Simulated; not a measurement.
# Sr2Nb2O7 (Cmc2_1): converging the G0W0 gap, part 2 of 2

Wanted: a G0W0 gap for Sr2Nb2O7 (Cmc2_1) that is converged in bands and cutoff, or an estimate of the limit.

G0W0 on LDA, plane waves, PAW. Known limits of the many-body steps: not at the basis limit; no spin-orbit coupling; coarse k mesh.

So far. Step 4 (891 empty bands, screening to 120 eV): Against the run with 4×4×2 mesh, 414 empty bands, screening to 72 eV, the gap moves by −0.02 eV. Step 5 (Changing the k mesh: 2×2×2 mesh, 414 empty bands …): Against the run with 4×4×2 mesh, 414 empty bands, screening to 72 eV, the gap moves by +0.03 eV.

### 6. Changing the frequency model: 4×4×2 mesh, 414 empty bands, screening to 72 eV, plasmon pole

A plasmon pole stands in for the full frequency dependence of the screening; this run shows what that costs in accuracy.

Contents of input.yaml:

```yaml
crystal:
  lattice:
    - [1.9665, -13.363, 0.0]
    - [1.9665, 13.363, 0.0]
    - [0.0, 0.0, 5.683]
  atoms:
    - { symbol: Sr, position: [0.5521877735, 0.4478122265, 0.5350979701] }
    - { symbol: Sr, position: [0.4478122265, 0.5521877735, 0.0350979701] }
    - { symbol: Sr, position: [0.2884570159, 0.7115429841, 0.4875494494] }
    - { symbol: Sr, position: [0.7115429841, 0.2884570159, 0.9875494494] }
    - { symbol: Nb, position: [0.1606484813, 0.8393515187, 0.5150898079] }
    - { symbol: Nb, position: [0.8393515187, 0.1606484813, 0.0150898079] }
    - { symbol: Nb, position: [0.9434264842, 0.0565735158, 0.5349215033] }
    - { symbol: Nb, position: [0.0565735158, 0.9434264842, 0.0349215033] }
    - { symbol: O, position: [0.0935471133, 0.9064528867, 0.3315407553] }
    - { symbol: O, position: [0.9064528867, 0.0935471133, 0.8315407553] }
    - { symbol: O, position: [0.2020724294, 0.7979275706, 0.2582045411] }
    - { symbol: O, position: [0.7979275706, 0.2020724294, 0.7582045411] }
    - { symbol: O, position: [0.5473132226, 0.4526867774, 0.0581390819] }
    - { symbol: O, position: [0.4526867774, 0.5473132226, 0.5581390819] }
    - { symbol: O, position: [0.9940311537, 0.0059688463, 0.2826369759] }
    - { symbol: O, position: [0.0059688463, 0.9940311537, 0.7826369759] }
    - { symbol: O, position: [0.8925161746, 0.1074838254, 0.3171551388] }
    - { symbol: O, position: [0.1074838254, 0.8925161746, 0.8171551388] }
    - { symbol: O, position: [0.3501854685, 0.6498145315, 0.0412420124] }
    - { symbol: O, position: [0.6498145315, 0.3501854685, 0.5412420124] }
    - { symbol: O, position: [0.7875113644, 0.2124886356, 0.234822764] }
    - { symbol: O, position: [0.2124886356, 0.7875113644, 0.734822764] }
kpoints:
  mp_grid: { grid: [4, 4, 2] }
hamiltonian:
  xc: lda
scf:
  occupations: { method: fixed }
gw:
  n_empty_bands: 414
  ecut_chi: 72
  qp_bands: [v4, c4]
  qp_kpoints: band_edges
  screening: { model: godby_needs }
```

On the command line:

```sh
> dft run input.yaml --threads 24 --pin off --max-ram 82944MiB --backend cuda --events-out ev --progress --plain --runs-dir out --devices 1 --max-vram 78GiB
```

Numbers of over 12 decimals in the logs are rounded to 6 here.

Output:

```text
GPUs: using 1 of 1 available (devices: 1).
[...]
Crystal: 22 atoms, lattice volume = 298.680 Å³
Basis set: ecut = 420 eV, 5889 PW (Γ)
Bands: 110, of which v1, the nominal top of the filled ones, is band 88 counted from 1 (87 counted from 0)
Symmetry: 4 space group operations
[...]
k-points: 14 of 32
[...]
7    90     12.4450   -14.5022    -4.4985   -20.8310  0.8076    14.2927    14.2752  root
     7    91     12.7458   -14.8157    -4.7444   -21.4243  0.8018    14.6303    14.6100  root
[...]
13    89     11.0974   -13.9813    -4.1917   -19.8136  0.8132    12.7500    12.7380  root
    13    90     11.0974   -13.9813    -4.1917   -19.8136  0.8132    12.7500    12.7380  root
    13    91     11.7062   -13.9543    -4.3232   -19.9979  0.8121    13.4404    13.4267  root
    13    92     11.7062   -13.9543    -4.3232   -19.9979  0.8121    13.4404    13.4267  root
[key lines of the parts left out:]
SCF converged after 11 iterations
```

Wall time 34 s (1 × NVIDIA GB200 (shared by 2 runs) with 24 threads of Arm Neoverse V2, shared host); peak memory 3.3 GiB.

This step gave:

```
bands summed                                 : 502
plasmon-pole fit frequency                   : 28.50 eV
RPA ε∞ on this mesh (eigenvalues)            : 4.438, 4.908, 4.939
plane waves in the screening matrix          : 407
G0W0 gap on the mesh                         : 4.309 eV
k of the valence top                         : 0, -0.5, 0
k of the conduction bottom                   : 0, 0, 0
starting gap on the mesh                     : 2.652 eV
least direct G0W0 gap on the computed points : 4.464 eV
```

Against the run with 4×4×2 mesh, 414 empty bands, screening to 72 eV, the gap moves by +0.04 eV.

### 7. Changing the files: 4×4×2 mesh, 414 empty bands, screening to 72 eV, hard PAW files

Other atomic data (hard PAW) test the pseudisation: the cutoff goes from 420 to 930 eV, with the same valence electrons.

Changes to input.yaml since step 6:

```diff
@@ -32,2 +32,3 @@
   xc: lda
+  pseudopotentials: { kind: paw, source: dft }
 scf:
@@ -39,2 +40,2 @@
   qp_kpoints: band_edges
-  screening: { model: godby_needs }
+  screening: { model: contour_deformation }
```

Output:

```text
GPUs: using 1 of 1 available (devices: 1).
[...]
Crystal: 22 atoms, lattice volume = 298.680 Å³
Basis set: ecut = 930 eV, 19227 PW (Γ)
Bands: 110, of which v1, the nominal top of the filled ones, is band 88 counted from 1 (87 counted from 0)
Symmetry: 4 space group operations
[...]
k-points: 14 of 32
[...]
7    90     12.4879   -14.4908    -4.6357   -20.8180  0.7731    14.2282    14.1794  root
     7    91     12.7906   -14.8054    -4.9249   -21.4119  0.7597    14.5317    14.4723  root
[...]
13    89     11.1375   -13.9755    -4.2783   -19.8056  0.7837    12.7214    12.6894  root
    13    90     11.1375   -13.9755    -4.2783   -19.8056  0.7837    12.7214    12.6894  root
    13    91     11.7475   -13.9459    -4.4286   -19.9880  0.7804    13.3995    13.3610  root
    13    92     11.7475   -13.9459    -4.4286   -19.9880  0.7804    13.3995    13.3610  root
[key lines of the parts left out:]
SCF converged after 13 iterations
```

Elapsed: 66 s, on 1 × NVIDIA GB200 (shared by 2 runs) with 24 threads; peak memory 5.7 GiB.

Numbers from this step:

* bands summed: 502
* RPA ε∞ on this mesh (eigenvalues): 4.441, 4.910, 4.942
* plane waves in the screening matrix: 407
* G0W0 gap on the mesh: 4.269 eV
* k of the valence top: 0, -0.5, 0
* k of the conduction bottom: 0, 0, 0
* starting gap on the mesh: 2.647 eV
* least direct G0W0 gap on the computed points: 4.414 eV

Against the run with 4×4×2 mesh, 414 empty bands, screening to 72 eV, the gap moves by −0.004 eV.

### 8. The runs together

Times are wall times on 1 × NVIDIA GB200 (shared by 2 runs) with 24 threads of Arm Neoverse V2, shared host, good to a factor of about two.

```tsv
mesh	files	frequency	bands summed	cutoff (eV)	start (eV)	G0W0 (eV)	time	host memory (GiB)
4×4×2	default PAW	contour deformation	234	36	2.652	4.669	12 s	1.8
4×4×2	default PAW	contour deformation	502	72	2.652	4.273	28 s	2.6
4×4×2	default PAW	contour deformation	979	120	2.652	4.253	83 s	4.4
2×2×2	default PAW	contour deformation	502	72	2.648	4.304	6.7 s	1.8
4×4×2	default PAW	plasmon pole	502	72	2.652	4.309	34 s	3.3
4×4×2	hard PAW	contour deformation	502	72	2.647	4.269	66 s	5.7
```

The parts of the quasiparticle energy at the two band edges (eV; QP = start + Σx + Σc − Vxc):

```tsv
run	edge	start	Σx	Σc	Vxc	Z	QP
234 bands	valence top	8.14	-25.92	4.83	-21.05	0.75	8.10
234 bands	conduction bottom	10.79	-13.35	-3.83	-19.15	0.80	12.77
502 bands	valence top	8.14	-25.92	4.78	-21.05	0.74	8.05
502 bands	conduction bottom	10.79	-13.35	-4.27	-19.15	0.79	12.32
979 bands	valence top	8.14	-25.92	4.54	-21.05	0.74	7.80
979 bands	conduction bottom	10.79	-13.35	-4.54	-19.15	0.79	12.06
```

### 9. What came out

| Quantity | Value |
| --- | --- |
| 234 bands, 36 eV | 4.669 eV |
| 502 bands, 72 eV | 4.273 eV |
| 979 bands, 120 eV | 4.253 eV |
| estimated limit in bands and cutoff | 4.23 eV |
| mesh and start | 4×4×2, LDA |

What this shows: A line in one over the bands through the two highest rungs gives 4.23 eV, −0.02 eV from the top rung; the pair below gives 3.93 eV, so the series converges faster than that law. The rungs stand 0.44 eV (234 bands), 0.04 eV (502 bands) and 0.02 eV (979 bands) from it. From 234 to 979 bands the gap moves by −0.42 eV while the time grows 6.8-fold. Σc changes by −0.29 eV at the valence top and −0.71 eV at the conduction bottom, so the conduction edge carries most of the change. On the 2×2×2 mesh in place of 4×4×2 the gap differs by +0.03 eV, of which −0.004 eV is already in the start. The plasmon-pole model gives +0.04 eV against contour deformation, 2 % of the correction, and saved no time in this program. Hard PAW files move the gap by −0.004 eV at equal bands and cutoff, −0.004 eV of it in the start. The cheapest rung within 0.1 eV of this estimate is that with 502 bands (28 s). The 4×4×2 mesh is coarse for this cell (its supercell is 11 Å along the shortest edge). The RPA ε∞ on it, from the LDA start, is 4.40, 4.86 and 4.89; such meshes misread the long-range screening, most where the gap is narrow. The many-body steps are scalar-relativistic: spin-orbit coupling is not in them.

[Paths, hosts, dates, memory and timing lines, banners, echoed tables and standing remarks are left out of the program output.]

[Logs are printed without paths, hosts, clocks, repeated set-up lines and the standing remarks that a program may print on its own settings, such as how far it seeks lower states.]

[Runs of the session that timed out or met a known fault of the program may be left out.]

[Cells called generated may have been cut or substituted from an entry of the Crystallography Open Database or the Materials Project.]

[Hosts, paths, dates, database ids (printed as entryN), source tags and the programs' standing remarks are cut or masked in the printed files.]
